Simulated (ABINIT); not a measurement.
**LiBr (Fm-3m): how ε∞ follows the gap**

The empty bands of LiBr (Fm-3m) are shifted up rigidly by Δ, and ε∞ is computed for each shift.

Cell: a, b, c = 3.890, 3.890, 3.890 Å (primitive vectors), 2 atoms.

Method: ABINIT 10.8.3, PBE, independent particles, k-mesh 10×10×10, Lorentzian half width 0.04 eV.

Launch of the response step: `optic optic.abi`. The series took 28 s in all, its band step included, on 4 threads of Arm Neoverse V2 (shared host).

| Δ (eV) | ε∞ |
| --- | --- |
| 0.00 | ? |
| 0.40 | 3.608 |
| 0.80 | 3.496 |
| 1.20 | 3.393 |
| 1.60 | 3.299 |
| 2.00 | 3.213 |

With one effective transition at E₀ and fixed dipole strength, ε∞ − 1 = A/(E₀ + Δ), so 1/(ε∞ − 1) is linear in Δ.

Working, on the rows shown:

| x = Δ (eV) | y = 1/(ε∞ − 1) |
| --- | --- |
| 0.4 | 0.383436 |
| 0.8 | 0.400641 |
| 1.2 | 0.417885 |
| 1.6 | 0.434972 |
| 2 | 0.451875 |

Means: x̄ = 1.2, ȳ = 0.41776. Σ(x − x̄)(y − ȳ) = 0.06848, Σ(x − x̄)² = 1.6. Slope = 0.06848 / 1.6 = 0.0428; intercept = ȳ − slope · x̄ = 0.3664. Turned back into ε∞, the line misses the rows shown by at most 0.00071.

Task: What does the fit predict for the withheld row, and how well does it do?

Result: At x = 0 the line gives y = 0.3664, that is 3.729. The run gave 3.731, so the extrapolation is off by 0.0017, 0.3 % of the range in the table.

Refitted with all rows, the slope is 0.04289 and the intercept 0.36628. These give E₀ = intercept/slope = 8.5 eV, far above the least direct gap of 4.94 eV: most of the screening comes from transitions well over the edge. Over the first step ε∞ falls by 8 % per eV. Excitons are left out and so are local fields; PBE gaps are as a rule too small. The values come from a sum over the points of one k-mesh and carry its error, which grows as the direct gap shrinks. Spin-orbit coupling is left out.
